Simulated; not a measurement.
# Optical spectrum of MgS (Niningerite), level by level

Settings are changed, step by step, from a base run on MgS (Niningerite).

Program: an electronic-structure code. Level of theory: DFT, PBE, plane-wave PAW, default files, scalar-relativistic, independent-particle optical response without local fields. Results are calculated unless marked as measured.

In doubt: masses and optical values from hybrid runs of this build are listed as unsure, which bears on optical spectra.

## (1) Starting point

Symmetry: Fm-3m, No. 225, cubic system. The conventional cell has a = 5.203 Å, b = 5.203 Å, c = 5.203 Å, α = 90.00°, β = 90.00°, γ = 90.00°. Nearest to S lie 6 Mg at 2.60 Å. Mg has 6 S at 2.60 Å nearest. Farther neighbours and most contacts between anions are not listed.

## (2) Spectrum

The spectrum is a sum over vertical transitions between filled and empty bands at the fixed density, so many empty bands are needed.

input.yaml reads:

```yaml
crystal:
  lattice:
    - [0.0, 2.60165, 2.60165]
    - [2.60165, 0.0, 2.60165]
    - [2.60165, 2.60165, 0.0]
  atoms:
    - { symbol: S, position: [0.5, 0.5, 0.5] }
    - { symbol: Mg, position: [0.0, 0.0, 0.0] }
kpoints:
  mp_grid: { grid: [7, 7, 7] }
scf:
  occupations: { method: fixed }
hamiltonian:
  xc: pbe
  pseudopotentials: { kind: paw }
output:
  optics:
    e_range: [0, 20]
    de: 0.05
    sigma: 0.15
    nscf_kmesh: { grid: [10, 10, 10] }
    bands: { spectra_wanted_up_to: 20 }
```

On the command line:

```
dft run input.yaml --threads 4 --pin off --max-ram 8192MiB --backend cpu --events-out ev --progress --plain --runs-dir out
```

Numbers of over 12 decimals in the logs are rounded to 6 here.

What it wrote:

```text
[...]
Crystal: 2 atoms, lattice volume = 35.219 Å³
Basis set: ecut = 420 eV, 701 PW (Γ)
Bands: 12, of which v1, the nominal top of the filled ones, is band 8 counted from 1 (7 counted from 0)
[...]
Space group: Fm-3m (ITA 225), of the structure as read, at distance tolerance 3.3e-5 Å
k-points: 20 of 343
[...]
preconditioner: auto → none  [insulator: Δε(μ)=2.995 eV  Ē_g=11.750 eV  n_scr=8 (ndim 8)  ℏωp=17.7 eV  f_vac=0.000  ε∞_Penn≈3.3]
[...]
SCF 1 converged in 8 iterations: F = -2828.746307 eV  dr2 = 3.36e-12
[...]
SCF converged after 8 iterations
Free energy (F): -2828.746307 eV
[...]
Fermi energy:    6.389570 eV
[...]
(head of the table of spectra)
# eps_inf(xx yy zz) = 5.898812 5.898812 5.898812
# eps_inf_bands = all
# eps_inf_summed_bands(xx yy zz) = 5.875592 5.875592 5.875592
# eps_inf_completed(xx yy zz) = 5.898812 5.898812 5.898812
# k_sum = mesh_cells
# eps2_relative_error = 0.0009
# eps_inf_relative_error = 0.0037
# f_sum_n_eff(xx yy zz) = 8.404188 8.404188 8.404188 of n_electrons = 16.000000
# f_sum_n_eff_momentum_only(xx yy zz) = 9.318199 9.318199 9.318199
# n_bands = 27
# n_bands_set_by = photon_energy
# valid_up_to_ev = 28.816209
# evaluated_top_ev = 108.900000
# all_electron_strengths = true
# band_completion = completed
# lanczos_steps = 7
# wanted_up_to_ev = 20.000000
# change_inside_cells = 0.0003 (estimated)
```

Elapsed: 3.2 s, on 4 threads of Intel Xeon 6975P-C (Granite Rapids), shared host; peak memory 0.6 GiB.

Numbers from this step:

```
electronic dielectric constant ε∞, mean over x, y and z (by symmetry where fewer were run)                                                          : 5.899
absorption onset, first axis (α over 10⁴ cm⁻¹, or the direct gap if that lies higher)                                                               : 3.738 eV
main peak of Im epsilon, first axis                                                                                                                 : 6.097 eV
photocurrent from vertical transitions in a film 500 nm thick on a perfect mirror (two passes), AM1.5G, no front reflection, all carriers collected : 0.1253 mA/cm²
least direct gap on the mesh                                                                                                                        : 3.722 eV
bands summed                                                                                                                                        : 27
spectra valid up to                                                                                                                                 : 28.82 eV
program's estimate of the k-sum error in Im epsilon                                                                                                 : 0.09 %
electrons in the f-sum                                                                                                                              : 8.404
```

Table of Im ε, any direction by photon energy; read off at these points:

| photon energy (eV) | Im ε, any direction |
| --- | --- |
| 3.00 | 0 |
| 3.50 | 0.00315 |
| 4.00 | 0.514 |
| 4.50 | 1.51 |
| 5.00 | 4.85 |
| 5.50 | 12.7 |
| 6.00 | 18.0 |
| 6.10 | 19.1 |
| 6.50 | 11.5 |
| 7.00 | 7.84 |
| 7.50 | 10.8 |
| 7.60 | 10.9 |
| 8.00 | 9.37 |
| 8.50 | 6.85 |
| 9.00 | 4.17 |
| 9.50 | 3.45 |
| 10.00 | 2.86 |
| 10.50 | 2.49 |
| 11.00 | 1.89 |
| 11.50 | 1.55 |
| 12.00 | 1.13 |
| 12.50 | 0.956 |
| 13.00 | 0.736 |
| 13.50 | 0.581 |
| 14.00 | 0.443 |
| 14.50 | 0.406 |
| 15.00 | 0.362 |
| 15.50 | 0.309 |
| 16.00 | 0.289 |
| 16.50 | 0.254 |
| 17.00 | 0.237 |
| 17.50 | 0.233 |
| 18.00 | 0.221 |
| 18.50 | 0.207 |
| 19.00 | 0.170 |
| 19.50 | 0.212 |
| 20.00 | 0.186 |

## (3) Base functional on a coarse mesh, 7×7×7

A hybrid is affordable only on a coarse mesh and without interpolation, so the base functional is run as a yardstick in that way too.

input.yaml, the sections that differ from step 2:

```yaml
kpoints:
  mp_grid: { grid: [6, 6, 6] }
scf:
  occupations: { method: fixed }
  n_extra_bands: 12
output:
  optics:
    e_range: [0, 12]
    de: 0.05
    sigma: 0.2
    nscf_kmesh: { grid: [7, 7, 7] }
    kdotp_interpolation: "off"
    bands: scf
# crystal, hamiltonian: as in step 2
```

What it wrote:

```text
[...]
Crystal: 2 atoms, lattice volume = 35.219 Å³
Basis set: ecut = 420 eV, 701 PW (Γ)
Bands: 20, of which v1, the nominal top of the filled ones, is band 8 counted from 1 (7 counted from 0)
[...]
k-points: 16 of 216
[...]
SCF 1 converged in 10 iterations: F = -2828.744229 eV  dr2 = 6.23e-15
[...]
SCF converged after 10 iterations
Free energy (F): -2828.744229 eV
[...]
Fermi energy:    6.391345 eV
[...]
(head of the table of spectra)
# eps_inf(xx yy zz) = 5.953605 5.953605 5.953605
# eps_inf_bands = summed_by_request
# eps_inf_summed_bands(xx yy zz) = 5.953605 5.953605 5.953605
# k_sum = mesh_points (output.optics.kdotp_interpolation: off)
# eps_inf_relative_error = 0.0241
# f_sum_n_eff(xx yy zz) = 7.706220 7.706220 7.706220 of n_electrons = 16.000000
# f_sum_n_eff_momentum_only(xx yy zz) = 8.987704 8.987704 8.987704
# n_bands = 20
# valid_up_to_ev = 20.264016
# evaluated_top_ev = 101.500000
# all_electron_strengths = true
```

It took 0.82 s on 4 threads; peak memory 0.31 GiB; 2 s of CPU time.

Numbers from this step:

| Quantity | Value |
| --- | --- |
| electronic dielectric constant ε∞, mean over x, y and z (by symmetry where fewer were run) | 5.954 |
| least direct gap on the mesh | 3.721 eV |
| bands summed | 20 |
| spectra valid up to | 20.26 eV |
| electrons in the f-sum | 7.706 |

The sum runs over mesh points 0.30 Å⁻¹ apart with no interpolation, so peaks are partly noise of the mesh and static values carry its error.

The runs together. Table of Im ε by photon energy; read off at these points:

```csv
photon energy (eV),base run,"base functional on a coarse mesh, 7×7×7"
3.00,0,0
3.50,0.00315,0.301
4.00,0.514,0.147
4.50,1.51,2.04
5.00,4.85,6.06
5.50,12.7,14.0
6.00,18.0,20.4
6.10,19.1,23.6
6.50,11.5,7.29
7.00,7.84,4.47
7.50,10.8,11.8
7.60,10.9,13.5
7.75,10.4,15.3
8.00,9.37,14.4
8.50,6.85,3.04
9.00,4.17,4.62
9.50,3.45,4.26
10.00,2.86,2.15
10.50,2.49,2.69
11.00,1.89,2.63
11.50,1.55,1.23
12.00,1.13,1.98
12.50,0.956,-
13.00,0.736,-
13.50,0.581,-
14.00,0.443,-
14.50,0.406,-
15.00,0.362,-
15.50,0.309,-
16.00,0.289,-
16.50,0.254,-
17.00,0.237,-
17.50,0.233,-
18.00,0.221,-
18.50,0.207,-
19.00,0.170,-
19.50,0.212,-
20.00,0.186,-
```

ε∞ goes from 5.90 to 5.95 and the least direct gap stays at 3.72 eV, in 25 % of the base run's time. The lines are 0.2 eV wide here and 0.15 eV there, which moves peaks by itself. This run lacks the estimate for the higher bands; the summed bands alone gave 5.88 in the other.

## (4) Hybrid HSE06

With a share of exact exchange the empty bands move up; the electron-hole attraction is still left out at this level.

This step: DFT, HSE06, plane-wave PAW, default files, scalar-relativistic, independent-particle optical response without local fields.

Changes to input.yaml since step 3:

```diff
@@ -14,3 +14,3 @@
 hamiltonian:
-  xc: pbe
+  xc: hse06
   pseudopotentials: { kind: paw }
@@ -22,3 +22,2 @@
     nscf_kmesh: { grid: [7, 7, 7] }
-    kdotp_interpolation: "off"
     bands: scf
```

What it wrote:

```text
[...]
Crystal: 2 atoms, lattice volume = 35.219 Å³
Basis set: ecut = 420 eV, 701 PW (Γ)
Bands: 20, of which v1, the nominal top of the filled ones, is band 8 counted from 1 (7 counted from 0)
[...]
k-points: 16 of 216
[...]
SCF 3 converged in 5 iterations: F = -2829.768102 eV  dr2 = 1.64e-12
[...]
SCF 4 converged in 2 iterations: F = -2829.768102 eV  dr2 = 1.89e-12
[...]
Free energy (F): -2829.768102 eV
[...]
Fermi energy:    5.730108 eV
[...]
(head of the table of spectra)
# eps_inf(xx yy zz) = 4.923809 4.923809 4.923809
# eps_inf_bands = summed_by_request
# eps_inf_summed_bands(xx yy zz) = 4.923809 4.923809 4.923809
# k_sum = mesh_points (a hybrid's exchange is known at the k-points alone)
# f_sum_n_eff(xx yy zz) = 8.668146 8.668146 8.668146 of n_electrons = 16.000000
# f_sum_n_eff_momentum_only(xx yy zz) = 7.854365 7.854365 7.854365
# n_bands = 20
# valid_up_to_ev = 12.898618
# evaluated_top_ev = 108.500000
# all_electron_strengths = true
```

Run time: 2.1 min. Hardware: 4 threads; peak memory 0.95 GiB; 7.5 min of CPU time.

Read-outs, printed or worked out from the files:

```
electronic dielectric constant ε∞, mean over x, y and z (by symmetry where fewer were run) : 4.924
least direct gap on the mesh                                                               : 4.826 eV
spectra valid up to                                                                        : 12.90 eV
electrons in the f-sum                                                                     : 8.668
```

The sum runs over mesh points 0.30 Å⁻¹ apart with no interpolation, so peaks are partly noise of the mesh and static values carry its error.

The Im ε has structure finer than the step of the table below, so its rows give means over 0.5 eV, whole bins alone (the curve runs from 0 to 12 eV). Peaks (eV: height): yardstick 5.45: 14.8, 6.10: 23.6, 7.75: 15.3, 8.95: 4.64; hybrid HSE06 6.65: 12.1, 7.25: 21.0, 9.20: 14.0, 10.80: 4.32.

The runs together. Table of Im ε by photon energy; means over each step:

```csv
photon energy (eV),yardstick,hybrid HSE06
3.0,3.5e-4,0
3.5,0.421,0
4.0,0.313,0
4.5,2.59,0.163
5.0,7.26,0.384
5.5,12.0,0.736
6.0,17.3,5.91
6.5,9.16,9.44
7.0,5.63,12.7
7.5,11.7,11.5
8.0,14.2,6.09
8.5,4.74,7.20
9.0,4.11,13.1
9.5,3.64,10.3
10.0,2.02,2.89
10.5,2.31,3.93
11.0,2.31,3.12
11.5,1.32,1.72
```

Against “base functional on a coarse mesh, 7×7×7”: ε∞ goes from 5.95 to 4.92 and the least direct gap goes from 3.72 to 4.83 eV, at 157 times that run's time.

## (5) Functional LDA

The cell stays as it is, so only the potential changes with the functional.

This step: DFT, LDA, plane-wave PAW, default files, scalar-relativistic, independent-particle optical response without local fields.

input.yaml reads:

```yaml
crystal:
  lattice:
    - [0.0, 2.60165, 2.60165]
    - [2.60165, 0.0, 2.60165]
    - [2.60165, 2.60165, 0.0]
  atoms:
    - { symbol: S, position: [0.5, 0.5, 0.5] }
    - { symbol: Mg, position: [0.0, 0.0, 0.0] }
kpoints:
  mp_grid: { grid: [7, 7, 7] }
scf:
  occupations: { method: fixed }
hamiltonian:
  xc: lda
  pseudopotentials: { kind: paw }
output:
  optics:
    e_range: [0, 20]
    de: 0.05
    sigma: 0.15
    nscf_kmesh: { grid: [10, 10, 10] }
    bands: { spectra_wanted_up_to: 20 }
```

What it wrote:

```text
[...]
Crystal: 2 atoms, lattice volume = 35.219 Å³
Basis set: ecut = 420 eV, 701 PW (Γ)
Bands: 12, of which v1, the nominal top of the filled ones, is band 8 counted from 1 (7 counted from 0)
[...]
k-points: 20 of 343
[...]
SCF 1 converged in 8 iterations: F = -2774.162167 eV  dr2 = 1.92e-12
[...]
SCF converged after 8 iterations
Free energy (F): -2774.162167 eV
[...]
Fermi energy:    6.187830 eV
[...]
(head of the table of spectra)
# eps_inf(xx yy zz) = 6.183973 6.183973 6.183973
# eps_inf_bands = all
# eps_inf_summed_bands(xx yy zz) = 6.160724 6.160724 6.160724
# eps_inf_completed(xx yy zz) = 6.183973 6.183973 6.183973
# k_sum = mesh_cells
# eps2_relative_error = 0.0009
# eps_inf_relative_error = 0.0037
# f_sum_n_eff(xx yy zz) = 8.423062 8.423062 8.423062 of n_electrons = 16.000000
# f_sum_n_eff_momentum_only(xx yy zz) = 9.373043 9.373043 9.373043
# n_bands = 27
# n_bands_set_by = photon_energy
# valid_up_to_ev = 28.510720
# evaluated_top_ev = 107.900000
# all_electron_strengths = true
# band_completion = completed
# lanczos_steps = 7
# wanted_up_to_ev = 20.000000
# change_inside_cells = 0.0003 (estimated)
```

Wall time 3.5 s (4 threads); peak memory 0.6 GiB.

Numbers from this step:

```
electronic dielectric constant ε∞, mean over x, y and z (by symmetry where fewer were run)                                                          : 6.184
absorption onset, first axis (α over 10⁴ cm⁻¹, or the direct gap if that lies higher)                                                               : 3.500 eV
main peak of Im epsilon, first axis                                                                                                                 : 5.915 eV
photocurrent from vertical transitions in a film 500 nm thick on a perfect mirror (two passes), AM1.5G, no front reflection, all carriers collected : 0.4080 mA/cm²
least direct gap on the mesh                                                                                                                        : 3.481 eV
bands summed                                                                                                                                        : 27
spectra valid up to                                                                                                                                 : 28.51 eV
electrons in the f-sum                                                                                                                              : 8.423
```

The runs together. The Im ε by photon energy; read off at these points:

```
photon energy (eV)  base run  functional LDA
              3.00         0               0
              3.50   0.00315           0.170
              4.00     0.514           0.753
              4.50      1.51            2.91
              5.00      4.85            8.58
              5.50      12.7            14.2
              5.90      16.2            19.3
              6.00      18.0            18.5
              6.10      19.1            16.0
              6.50      11.5            9.65
              7.00      7.84            8.83
              7.50      10.8            10.9
              7.60      10.9            10.5
              8.00      9.37            8.99
              8.50      6.85            5.76
              9.00      4.17            3.87
              9.50      3.45            3.26
             10.00      2.86            2.74
             10.50      2.49            2.32
             11.00      1.89            1.71
             11.50      1.55            1.43
             12.00      1.13            1.04
             12.50     0.956           0.893
             13.00     0.736           0.692
             13.50     0.581           0.505
             14.00     0.443           0.415
             14.50     0.406           0.377
             15.00     0.362           0.344
             15.50     0.309           0.294
             16.00     0.289           0.289
             16.50     0.254           0.240
             17.00     0.237           0.238
             17.50     0.233           0.226
             18.00     0.221           0.213
             18.50     0.207           0.194
             19.00     0.170           0.179
             19.50     0.212           0.207
             20.00     0.186           0.190
```

ε∞ goes from 5.90 to 6.18, the least direct gap goes from 3.72 to 3.48 eV, the onset goes from 3.74 to 3.50 eV and the main peak goes from 6.10 to 5.91 eV, at about the same cost.

(Continued in part 2 of 2.)

[Logs are printed without paths, hosts, clocks, repeated set-up lines and the standing remarks that a program may print on its own settings, such as how far it seeks lower states.]

[Hosts, paths, dates, database ids (printed as entryN), source tags and the programs' standing remarks are cut or masked in the printed files.]
